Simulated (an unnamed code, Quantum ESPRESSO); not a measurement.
# GaN (P6_3mc): zone-centre phonons, part 2 of 4

Wanted: the vibrations of GaN (P6_3mc) at Γ, by two programs.

Quantum ESPRESSO 7.5; DFT LDA, scalar-relativistic, plane waves, JTH PAW pseudopotentials.

So far. Step 2 (A probe with smearing): A gap of 2.0 eV opens on this mesh, so the crystal is taken as an insulator; the start stands at -3.8 GPa. Step 4 (Self-consistent run for the response): The cell stands at -0.33 GPa, close enough for stiff modes, while soft ones can move. The relaxed cell has a = 3.153, c = 5.141 Å (conventional setting).

The database entry behind the starting cell differs from later determinations by our own check (about 0.3 % short, ideal inner coordinate), so it need not match the best structure at ambient conditions.

## (5) Zone-centre response

At q = 0 one unit cell holds all displacements; symmetry groups them into irreducible representations that are solved one by one. The response to a field gives ε∞ and the Born charges, which polar modes need.

File ph.in:

```
phonons
&inputph
   prefix = 'x'
   outdir = './tmp'
   fildyn = 'g.dyn'
   tr2_ph = 1.0d-18
   epsil = .true.
/
0.000000000000 0.000000000000 0.000000000000
```

Launch:

```console
OMP_NUM_THREADS=1 mpirun -n 4 ph.x -nk 4 -in ph.in > ph.out
```

The log of the run:

```text
[banners, grids, parts of the stress and lines that vanish by symmetry left out]
[banner, memory and clock lines left out]
Program PHONON v.7.5

     ./tmp/x.save/

     file Ga.upf: wavefunction(s)  0S 4P 0P 3D 0D renormalized
     file N.upf: wavefunction(s)  0S 0P renormalized

     IMPORTANT: XC functional enforced from input :
     Exchange-correlation= PW
                           (   1   4   0   0   0   0   0)
     Any further DFT definition will be discarded
     Please, verify this is what you really want

     G-vector sticks info

     Check: negative core charge=   -0.000015
     Reading collected, re-writing distributed wavefunctions in ./tmp/

     Number and degeneracy of irreps per q-point
       N         xq(1)         xq(2)         xq(3)   N irreps
       1   0.000000000   0.000000000   0.000000000       8
        1   1   1   1   2   2   2   2

     Calculation of q =    0.0000000   0.0000000   0.0000000

     phonons

     bravais-lattice index     =            4
     lattice parameter (alat)  =       5.9581  a.u.
     unit-cell volume          =     298.6523 (a.u.)^3
     number of atoms/cell      =            4
     number of atomic types    =            2
     kinetic-energy cut-off    =      50.0000  Ry
     charge density cut-off    =     250.0000  Ry
     convergence threshold     =      1.0E-18
     beta                      =       0.7000
     number of iterations used =            4
     Exchange-correlation= PW
                           (   1   4   0   0   0   0   0)

     celldm(1)=    5.95812  celldm(2)=    0.00000  celldm(3)=    1.63045
     celldm(4)=    0.00000  celldm(5)=    0.00000  celldm(6)=    0.00000

     crystal axes: (cart. coord. in units of alat)
               a(1) = (  1.0000  0.0000  0.0000 )
               a(2) = ( -0.5000  0.8660  0.0000 )
               a(3) = (  0.0000  0.0000  1.6304 )

     reciprocal axes: (cart. coord. in units 2 pi/alat)
               b(1) = (  1.0000  0.5774 -0.0000 )
               b(2) = (  0.0000  1.1547  0.0000 )
               b(3) = (  0.0000 -0.0000  0.6133 )

     Atoms inside the unit cell:

     Cartesian axes

     site n.  atom      mass           positions (alat units)
        1  Ga     69.7230   tau(    1) = (   -0.00000    0.57735   -0.00113  )
        2  Ga     69.7230   tau(    2) = (    0.50000    0.28868    0.81409  )
        3  N      14.0070   tau(    3) = (   -0.00000    0.57735    0.61255  )
        4  N      14.0070   tau(    4) = (    0.50000    0.28868    1.42777  )

     Computing dynamical matrix for
                    q = (   0.0000000   0.0000000   0.0000000 )

     13 Sym.Ops. (with q -> -q+G )

     G cutoff =  224.8016  (  19867 G-vectors)     FFT grid: ( 30, 30, 50)
     G cutoff =  179.8413  (  14353 G-vectors)  smooth grid: ( 27, 27, 48)
     number of k points=    48
                       cart. coord. in units 2pi/alat
        k(    1) = (   0.0000000   0.0000000   0.0000000), wk =   0.0041152
        k(    2) = (   0.0000000   0.0000000   0.1022215), wk =   0.0082305
        k(    3) = (   0.0000000   0.0000000   0.2044429), wk =   0.0082305
        [... further k-points left out ...]

     PseudoPot. # 1 for Ga read from file:
     ./pseudo/Ga.upf
     Pseudo is Projector augmented-wave + core cor, Zval = 13.0
     Shape of augmentation charge: BESSEL

     PseudoPot. # 2 for N  read from file:
     ./pseudo/N.upf
     Pseudo is Projector augmented-wave + core cor, Zval =  5.0
     Shape of augmentation charge: SINC**2

     Mode symmetry, C_6v (6mm)  point group:

     Electric field:
     Dielectric constant
     Born effective charges as d Force / d E

     Atomic displacements:
     There are    8 irreducible representations

     Representation     1      1 modes -  To be done

     Representation     2      1 modes -  To be done

     Representation     3      1 modes -  To be done

     Representation     4      1 modes -  To be done

     Representation     5      2 modes -  To be done

     Representation     6      2 modes -  To be done

     Representation     7      2 modes -  To be done

     Representation     8      2 modes -  To be done

     Alpha used in Ewald sum =   2.3000

     Electric Fields Calculation

      iter #   1   av.it.:   7.4
      thresh= 1.000E-02 alpha_mix =  0.700 |ddv_scf|^2 =  5.693E-08

      [... iterations left out ...]
      iter #   9   av.it.:  14.5
      thresh= 2.646E-10 alpha_mix =  0.700 |ddv_scf|^2 =  9.381E-20

     End of electric fields calculation

          Dielectric constant in cartesian axis

          (       5.639173899      -0.000000000       0.000000000 )
          (       0.000000000       5.639173899       0.000000000 )
          (       0.000000000       0.000000000       5.790980036 )

          Effective charges (d Force / dE) in cartesian axis without acoustic sum rule applied (asr)

           atom    1  Ga    Mean Z*:        2.62481
      Ex  (        2.57945        0.00000        0.00000 )
      Ey  (        0.00000        2.57945        0.00000 )
      Ez  (        0.00000        0.00000        2.71554 )
           atom    2  Ga    Mean Z*:        2.62481
      Ex  (        2.57945        0.00000        0.00000 )
      Ey  (        0.00000        2.57945        0.00000 )
      Ez  (        0.00000       -0.00000        2.71554 )
           atom    3  N     Mean Z*:       -2.63268
      Ex  (       -2.58835       -0.00000        0.00000 )
      Ey  (        0.00000       -2.58835       -0.00000 )
      Ez  (       -0.00000        0.00000       -2.72134 )
           atom    4  N     Mean Z*:       -2.63268
      Ex  (       -2.58835       -0.00000        0.00000 )
      Ey  (       -0.00000       -2.58835        0.00000 )
      Ez  (        0.00000       -0.00000       -2.72134 )

          Effective charges Sum: Mean:       -0.01573
             -0.01781        0.00000        0.00000
             -0.00000       -0.01781       -0.00000
              0.00000        0.00000       -0.01159

          Effective charges (d Force / dE) in cartesian axis with asr applied:
           atom    1  Ga    Mean Z*:        2.62875
      E*x (        2.58390        0.00000       -0.00000 )
      E*y (        0.00000        2.58390        0.00000 )
      E*z (        0.00000        0.00000        2.71844 )
           atom    2  Ga    Mean Z*:        2.62875
      E*x (        2.58390        0.00000       -0.00000 )
      E*y (        0.00000        2.58390        0.00000 )
      E*z (       -0.00000       -0.00000        2.71844 )
           atom    3  N     Mean Z*:       -2.62875
      E*x (       -2.58390       -0.00000        0.00000 )
      E*y (       -0.00000       -2.58390       -0.00000 )
      E*z (       -0.00000        0.00000       -2.71844 )
           atom    4  N     Mean Z*:       -2.62875
      E*x (       -2.58390       -0.00000        0.00000 )
      E*y (       -0.00000       -2.58390       -0.00000 )
      E*z (       -0.00000       -0.00000       -2.71844 )

     Representation #   1 mode #   1

     Self-consistent Calculation

      iter #   1   av.it.:   5.9
      thresh= 1.000E-02 alpha_mix =  0.700 |ddv_scf|^2 =  2.432E-06

      [... iterations left out ...]
      iter #   9   av.it.:  12.6
      thresh= 8.231E-10 alpha_mix =  0.700 |ddv_scf|^2 =  4.430E-19

     End of self-consistent calculation

     Convergence has been achieved

     Representation #   2 mode #   2

     Self-consistent Calculation

      iter #   1   av.it.:   7.0
      thresh= 1.000E-02 alpha_mix =  0.700 |ddv_scf|^2 =  1.882E-05

      [... iterations left out ...]
      iter #  12   av.it.:  11.9
      thresh= 2.371E-10 alpha_mix =  0.700 |ddv_scf|^2 =  4.997E-20

     End of self-consistent calculation

     Convergence has been achieved

     Representation #   3 mode #   3

     Self-consistent Calculation

      iter #   1   av.it.:   8.1
      thresh= 1.000E-02 alpha_mix =  0.700 |ddv_scf|^2 =  2.915E-04

      [... iterations left out ...]
      iter #  12   av.it.:  11.6
      thresh= 5.703E-10 alpha_mix =  0.700 |ddv_scf|^2 =  8.357E-20

     End of self-consistent calculation

     Convergence has been achieved

     Representation #   4 mode #   4

     Self-consistent Calculation

[...]
[... iterations left out ...]
[...]
End of self-consistent calculation

     Convergence has been achieved

     Representation #   5 modes #   5   6

     Self-consistent Calculation

[...]
[... iterations left out ...]
[...]
End of self-consistent calculation

     Convergence has been achieved

     Representation #   6 modes #   7   8

     Self-consistent Calculation

[...]
[... iterations left out ...]
[...]
End of self-consistent calculation

     Convergence has been achieved

     Representation #   7 modes #   9  10

     Self-consistent Calculation

      iter #   1   av.it.:   7.2
      thresh= 1.000E-02 alpha_mix =  0.700 |ddv_scf|^2 =  5.602E-06

      [... iterations left out ...]
      iter #   8   av.it.:  13.6
      thresh= 7.769E-10 alpha_mix =  0.700 |ddv_scf|^2 =  1.201E-19

     End of self-consistent calculation

     Convergence has been achieved

     Representation #   8 modes #  11  12

     Self-consistent Calculation

      iter #   1   av.it.:   6.2
      thresh= 1.000E-02 alpha_mix =  0.700 |ddv_scf|^2 =  7.422E-07

      [... iterations left out ...]
      iter #   8   av.it.:  13.5
      thresh= 1.117E-10 alpha_mix =  0.700 |ddv_scf|^2 =  7.340E-21

     End of self-consistent calculation

     Convergence has been achieved

     Number of q in the star =    1
     List of q in the star:
          1   0.000000000   0.000000000   0.000000000

          Dielectric constant in cartesian axis

          (       5.639173899      -0.000000000       0.000000000 )
          (       0.000000000       5.639173899       0.000000000 )
          (       0.000000000       0.000000000       5.790980036 )

          Effective charges (d Force / dE) in cartesian axis without acoustic sum rule applied (asr)

           atom    1  Ga    Mean Z*:        2.62481
      Ex  (        2.57945        0.00000        0.00000 )
      Ey  (        0.00000        2.57945        0.00000 )
      Ez  (        0.00000        0.00000        2.71554 )
           atom    2  Ga    Mean Z*:        2.62481
      Ex  (        2.57945        0.00000        0.00000 )
      Ey  (        0.00000        2.57945        0.00000 )
      Ez  (        0.00000       -0.00000        2.71554 )
           atom    3  N     Mean Z*:       -2.63268
      Ex  (       -2.58835       -0.00000        0.00000 )
      Ey  (        0.00000       -2.58835       -0.00000 )
      Ez  (       -0.00000        0.00000       -2.72134 )
           atom    4  N     Mean Z*:       -2.63268
      Ex  (       -2.58835       -0.00000        0.00000 )
      Ey  (       -0.00000       -2.58835        0.00000 )
      Ez  (        0.00000       -0.00000       -2.72134 )

          Effective charges Sum: Mean:       -0.01573
             -0.01781        0.00000        0.00000
             -0.00000       -0.01781       -0.00000
              0.00000        0.00000       -0.01159

          Effective charges (d Force / dE) in cartesian axis with asr applied:
           atom    1  Ga    Mean Z*:        2.62875
      E*x (        2.58390        0.00000       -0.00000 )
      E*y (        0.00000        2.58390        0.00000 )
      E*z (        0.00000        0.00000        2.71844 )
           atom    2  Ga    Mean Z*:        2.62875
      E*x (        2.58390        0.00000       -0.00000 )
      E*y (        0.00000        2.58390        0.00000 )
      E*z (       -0.00000       -0.00000        2.71844 )
           atom    3  N     Mean Z*:       -2.62875
      E*x (       -2.58390       -0.00000        0.00000 )
      E*y (       -0.00000       -2.58390       -0.00000 )
      E*z (       -0.00000        0.00000       -2.71844 )
           atom    4  N     Mean Z*:       -2.62875
      E*x (       -2.58390       -0.00000        0.00000 )
      E*y (       -0.00000       -2.58390       -0.00000 )
      E*z (       -0.00000       -0.00000       -2.71844 )

     Diagonalizing the dynamical matrix

     q = (    0.000000000   0.000000000   0.000000000 )

 **************************************************************************
     freq (    1) =       0.064265 [THz] =       2.143652 [cm-1]
     freq (    2) =       0.064265 [THz] =       2.143652 [cm-1]
     freq (    3) =       0.087432 [THz] =       2.916433 [cm-1]
     freq (    4) =       4.188671 [THz] =     139.719015 [cm-1]
     freq (    5) =       4.188671 [THz] =     139.719015 [cm-1]
     freq (    6) =      10.086751 [THz] =     336.457812 [cm-1]
     freq (    7) =      16.137814 [THz] =     538.299538 [cm-1]
     freq (    8) =      16.794664 [THz] =     560.209695 [cm-1]
     freq (    9) =      16.794664 [THz] =     560.209695 [cm-1]
     freq (   10) =      17.080275 [THz] =     569.736662 [cm-1]
     freq (   11) =      17.080275 [THz] =     569.736662 [cm-1]
     freq (   12) =      20.947078 [THz] =     698.719325 [cm-1]
 **************************************************************************

     Mode symmetry, C_6v (6mm)  point group:

     freq (   1-   2) =          2.1  [cm-1]   --> E_1             I+R
     freq (   3-   3) =          2.9  [cm-1]   --> A_1             I+R
     freq (   4-   5) =        139.7  [cm-1]   --> E_2             R
     freq (   6-   6) =        336.5  [cm-1]   --> B_1
     freq (   7-   7) =        538.3  [cm-1]   --> A_1             I+R
     freq (   8-   9) =        560.2  [cm-1]   --> E_1             I+R
     freq (  10-  11) =        569.7  [cm-1]   --> E_2             R
     freq (  12-  12) =        698.7  [cm-1]   --> B_1
```

This step gave:

```yaml
miss_of_the_charge_sum_rule: 0.01780 e
largest_acoustic_frequency_at_the_zone_centre_before_the_sum_rule: 2.92 cm⁻¹
highest_optical_zone_centre_mode_no_lo_to_term: 698.7 cm⁻¹
lowest_optical_zone_centre_mode: 139.7 cm⁻¹
mean_high_frequency_dielectric_constant: 5.690
largest_born_charge_in_size_third_of_the_trace: 2.633 e
```

Born charge (rows field, columns displacement), before the sum rule (e), principal values of the symmetric part by kind of site:

| atom | atoms with these values | low | middle | high | mean |
| --- | --- | --- | --- | --- | --- |
| Ga1 | 2 | 2.58 | 2.58 | 2.72 | 2.62 |
| N3 | 2 | -2.72 | -2.59 | -2.59 | -2.63 |

In full for N3:

```
-2.59  0.00  0.00
 0.00 -2.59  0.00
 0.00  0.00 -2.72
```

High-frequency dielectric tensor:

```
5.64 0.00 0.00
0.00 5.64 0.00
0.00 0.00 5.79
```

The acoustic modes at Γ come out as far as 2.9 cm⁻¹ from zero, where they should vanish, a small numerical error; the Born charges miss their sum rule by 0.018 e, which is good.

## (6) Zone-centre analysis

A rigid shift of the crystal must cost nothing, but grids and finite bases break this; the acoustic sum rule is imposed before the matrix is diagonalised again. With Born charges the intensities follow, and the static dielectric tensor.

File dynmat.in:

```
&input
   fildyn = 'g.dyn'
   asr = 'crystal'
   fileig = 'dynmat.eig'
   lperm = .true.
/
```

Launch:

```console
dynmat.x -in dynmat.in > dynmat.out
```

The log of the run:

```text
[banner, memory and clock lines left out]
Program DYNMAT v.7.5

     Reading Dynamical Matrix from file g.dyn
     ...Force constants read
     ...epsilon and Z* read
     Acoustic Sum Rule: || Z*(ASR) - Z*(orig)|| =    1.386061E-02
     Acoustic Sum Rule: ||dyn(ASR) - dyn(orig)||=    4.642397E-05
     A direction for q was not specified:TO-LO splitting will be absent

     Polarizability (A^3 units)
     multiply by 0.390128 for Clausius-Mossotti correction
        16.338044    0.000000    0.000000
        -0.000000   16.338044    0.000000
         0.000000    0.000000   16.872668

     IR activities are in (D/A)^2/amu units

# mode   [cm-1]    [THz]      IR
    1      0.00    0.0000    0.0000
    2      0.00    0.0000    0.0000
    3      0.00    0.0000    0.0000
    4    139.72    4.1887    0.0000
    5    139.72    4.1887    0.0000
    6    336.46   10.0868    0.0000
    7    538.30   16.1377   29.2346
    8    560.22   16.7949   26.4125
    9    560.22   16.7949   26.4125
   10    569.74   17.0803    0.0000
   11    569.74   17.0803    0.0000
   12    698.72   20.9471    0.0000

Electronic dielectric permittivity tensor (relative, adimensional)
         5.639174    0.000000    0.000000
        -0.000000    5.639174    0.000000
         0.000000    0.000000    5.790980

 ... with zone-center polar mode contributions
         9.695020   -0.000000   -0.000000
        -0.000000    9.695020   -0.000000
        -0.000000   -0.000000   10.653238

[end of the log left out, with the tail of the file of modes that dynmat.x writes under the same name]
```

Numbers from this step:

```
mean static dielectric constant : 10.01
```

Unit eigenvectors of the mass-weighted matrix after the sum rule; no LO-TO term. Modes at Γ, with each element's share of the kinetic energy:

```
mode  frequency (cm⁻¹)  symmetry  Ga %  N %
   1               0.0  acoustic    83   17
   2               0.0  acoustic    83   17
   3               0.0  acoustic    83   17
   4             139.7        E2    88   12
   5             139.7        E2    88   12
   6             336.5        B1   100    0
   7             538.3        A1    17   83
   8             560.2        E1    17   83
   9             560.2        E1    17   83
  10             569.7        E2    12   88
  11             569.7        E2    12   88
  12             698.7        B1     0  100
```

Displacements in mode 4 (139.7 cm⁻¹), the largest set to 1:
```
Ga1  1.00 -0.31  0.00
Ga2 -1.00  0.31  0.00
N3  -0.82  0.26  0.00
N4   0.82 -0.26  0.00
```

Displacements in mode 11 (569.7 cm⁻¹), the largest set to 1:
```
Ga1  0.17  0.07  0.00
Ga2 -0.17 -0.07  0.00
N3   1.00  0.42  0.00
N4  -1.00 -0.42  0.00
```

Degenerate modes summed, no LO-TO term. Infrared lines, with heights relative to the strongest:

```csv
position (cm⁻¹),lines merged,label,"IR intensity, relative"
140,2,E2,0.0
336,1,B1,0.0
538,1,A1,55
560,2,E1,100
570,2,E2,0.0
699,1,B1,0.0
```

Static dielectric tensor (ions relaxed, fixed cell):

```
 9.70  0.00  0.00
 0.00  9.70  0.00
 0.00  0.00 10.65
```

The rule moves no optical mode by more than 0.1 cm⁻¹.

## (7) Sum rules set otherwise: a sum rule for molecules or wires on a crystal

This rule also removes rotations, which suits molecules and not a crystal; it is tried to see the harm.

File dynmat.in:

```
&input
   fildyn = 'g.dyn'
   asr = 'zero-dim'
   fileig = 'dynmat.eig'
   lperm = .true.
/
```

Launch:

```console
dynmat.x -in dynmat.in > dynmat.out
```

The log of the run:

```text
[banner, memory and clock lines left out]
Program DYNMAT v.7.5

     Reading Dynamical Matrix from file g.dyn
     ...Force constants read
     ...epsilon and Z* read
     Acoustic Sum Rule: || Z*(ASR) - Z*(orig)|| =    5.832959E+00
     Acoustic Sum Rule: ||dyn(ASR) - dyn(orig)||=    9.385477E-01
     A direction for q was not specified:TO-LO splitting will be absent

     Polarizability (A^3 units)
     multiply by 0.390128 for Clausius-Mossotti correction
        16.338044    0.000000    0.000000
        -0.000000   16.338044    0.000000
         0.000000    0.000000   16.872668

     IR activities are in (D/A)^2/amu units

# mode   [cm-1]    [THz]      IR
    1     -0.00   -0.0000    0.0000
    2     -0.00   -0.0000    0.0000
    3     -0.00   -0.0000    0.0000
    4     -0.00   -0.0000    0.0000
    5      0.00    0.0000    0.0000
    6      0.00    0.0000    0.0000
    7    161.62    4.8454    0.0143
    8    193.82    5.8105    0.0000
    9    382.34   11.4622    0.7801
   10    538.30   16.1377   29.2346
   11    563.94   16.9066   16.6913
   12    687.06   20.5974    1.6902

Electronic dielectric permittivity tensor (relative, adimensional)
         5.639174    0.000000    0.000000
        -0.000000    5.639174    0.000000
         0.000000    0.000000    5.790980

 ... with zone-center polar mode contributions
         7.878198   -1.292701    0.000000
        -1.292701    6.385515   -0.000000
         0.000000   -0.000000   10.653238

[end of the log left out, with the tail of the file of modes that dynmat.x writes under the same name]
```

The program raised no error, yet the settings are not those of a careful run.

The fault: a sum rule for molecules or wires on a crystal; 3 optical modes are projected out to zero frequency, as if they were rotations, and the static dielectric tensor is spoilt.

For a crystal the rule has to be 'simple' or 'crystal'.

Zone-centre frequencies as printed; negative means imaginary. Modes:

| mode | frequency (cm⁻¹) |
| --- | --- |
| 1 | 0 |
| 2 | 0 |
| 3 | 0 |
| 4 | 0 |
| 5 | 0 |
| 6 | 0 |
| 7 | 161.6 |
| 8 | 193.8 |
| 9 | 382.3 |
| 10 | 538.3 |
| 11 | 563.9 |
| 12 | 687.1 |

(Continued in part 3 of 4.)

[Host names and launcher messages were left out of these logs when they were recorded.]

[Logs are printed without paths, hosts, clocks, repeated set-up lines and the standing remarks that a program may print on its own settings, such as how far it seeks lower states.]

[Hosts, paths, dates, database ids (printed as entryN), source tags and the programs' standing remarks are cut or masked in the printed files.]
